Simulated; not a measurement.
# CuI (Marshite, F-43m) at temperature and pressure

Wanted: expansion, heat capacity and stiffness of CuI (Marshite) along isobars.

Method: DFT RPBE, scalar-relativistic, plane waves, PAW.

The database entry behind the starting cell differs from later determinations by our own check (about 0.15 % long (mineral sample)), so it need not match the best structure at ambient conditions.

## Step 1: The structure

Symmetry: F-43m, No. 216, cubic system. The conventional cell has a = 6.063 Å, b = 6.063 Å, c = 6.063 Å, α = 90.00°, β = 90.00°, γ = 90.00°. Nearest to Cu lie 4 I at 2.63 Å. I has 4 Cu at 2.63 Å nearest. Farther neighbours and most contacts between anions are not listed.

As a file:

```cif
data_structure
_symmetry_space_group_name_H-M 'F-43m'
_symmetry_Int_Tables_number 216
_cell_length_a 6.0630
_cell_length_b 6.0630
_cell_length_c 6.0630
_cell_angle_alpha 90.000
_cell_angle_beta 90.000
_cell_angle_gamma 90.000
_cell_volume 222.88
loop_
_atom_site_label
_atom_site_type_symbol
_atom_site_symmetry_multiplicity
_atom_site_Wyckoff_symbol
_atom_site_fract_x
_atom_site_fract_y
_atom_site_fract_z
_atom_site_occupancy
Cu1 Cu 4 d 0.25000 0.25000 0.75000 1
I1 I 4 a 0.00000 0.00000 0.00000 1
```

## Step 2: Probe on a coarse mesh

Before spending time, one coarse run tells the gap and the pressure of the starting cell.

Input file input.yaml:

```yaml
crystal:
  lattice:
    - [0.0, 3.0315, 3.0315]
    - [3.0315, 0.0, 3.0315]
    - [3.0315, 3.0315, 0.0]
  atoms:
    - { symbol: Cu, position: [0.25, 0.25, 0.25], spin: 1.0 }
    - { symbol: I, position: [0.0, 0.0, 0.0] }
kpoints:
  mp_grid: { grid: [6, 6, 6] }
hamiltonian:
  xc: rpbe
scf:
  occupations: { method: gaussian, width: 0.1 }
  lower_state_search: "off"
output:
  forces: true
  stress: true
  eigenvalues: true
  populations: true
magnetization:
  spin_polarized: true
```

On the command line:

```bash
$ dft run input.yaml --threads 4 --pin off --max-ram 8192MiB --backend cpu --events-out ev --progress --plain --runs-dir out
```

Planned after this: finding the static equilibrium; relaxing to small residual forces and stress; A faulty attempt; relaxation under pressure, pressure 2 GPa; the quasi-harmonic study, pressure 2 GPa; relaxation under pressure, pressure 10 GPa; the quasi-harmonic study, pressure 10 GPa. Settings of the main run: cutoff 487.2 eV, 8×8×8 k-mesh, fixed occupations, highest temperature 500 K, 4×4×4 q-mesh.

Before running: what should come out for the C_P at 298 K?

Near room temperature and at 2 GPa CuI (Marshite) expands by 63.9 × 10⁻⁶/K in volume by RPBE, with C_P = 25.2 J/(mol K) per mole of atoms and B_T = 35.5 GPa. C_P at room temperature is 101 % of the classical 3R an atom; C_V is 98 %, and the rest is expansion work. Going from 2 to 10 GPa changes the volume expansion at 298 K from 63.9 to 9.54 × 10⁻⁶/K; since α = γC_V/(B V), it follows the bulk modulus (35.5 → 70.9 GPa) and the Grüneisen parameter (1.6 → 0.42).

```
volume expansion coefficient at 298 K            : 63.93 1e-6/K
C_P at 298 K                                     : 25.20 J/mol-atom/K
isothermal bulk modulus at 298 K                 : 35.47 GPa
Grüneisen parameter at 298 K                     : 1.598
volume at 298 K                                  : 28.62 Å³/atom
principal linear expansion coefficients at 298 K : 21.31, 21.31, 21.31 1e-6/K
```

The interpolation has no quadrupole term, so branches near the zone centre are less sure, since this crystal has sites that are not centres of inversion. The PAW files were made for PBE and are used here under another functional, for which the program regenerates the frozen cores.

Measured cost of this study's runs, whether or not they are used above (CuI, 2 atoms), all on 4 threads of Intel Xeon Platinum 8375C at 2.90GHz (Ice Lake), shared host:

| run | level | k-mesh | cutoff | q-mesh | runs | wall time |
| --- | --- | --- | --- | --- | --- | --- |
| SCF | RPBE, spin-polarised | 6×6×6 | 420 eV | – | 1 | 3.1 s |
| cell relaxation | RPBE | 8×8×8 | 420 eV | – | 4 | 3.9 to 8 s each |
| DFPT phonons and thermal expansion (stopped at its time limit) | RPBE | 8×8×8 | 487.2 eV | – | 1 | 3.5 min |
| DFPT phonons and thermal expansion | RPBE | 8×8×8 | 487.2 eV | 4×4×4 | 2 | 13 to 15 min each |

[Logs are printed without paths, hosts, clocks, repeated set-up lines and the standing remarks that a program may print on its own settings, such as how far it seeks lower states.]

[Hosts, paths, dates, database ids (printed as entryN), source tags and the programs' standing remarks are cut or masked in the printed files.]

[A step with changed settings may run another functional than the one named; its input shows which.]

[Pressures of single members of a volume series are the stress at the run's cutoff; with an incomplete basis they can lie off −dE/dV of the same runs, and they are not shown converged.]
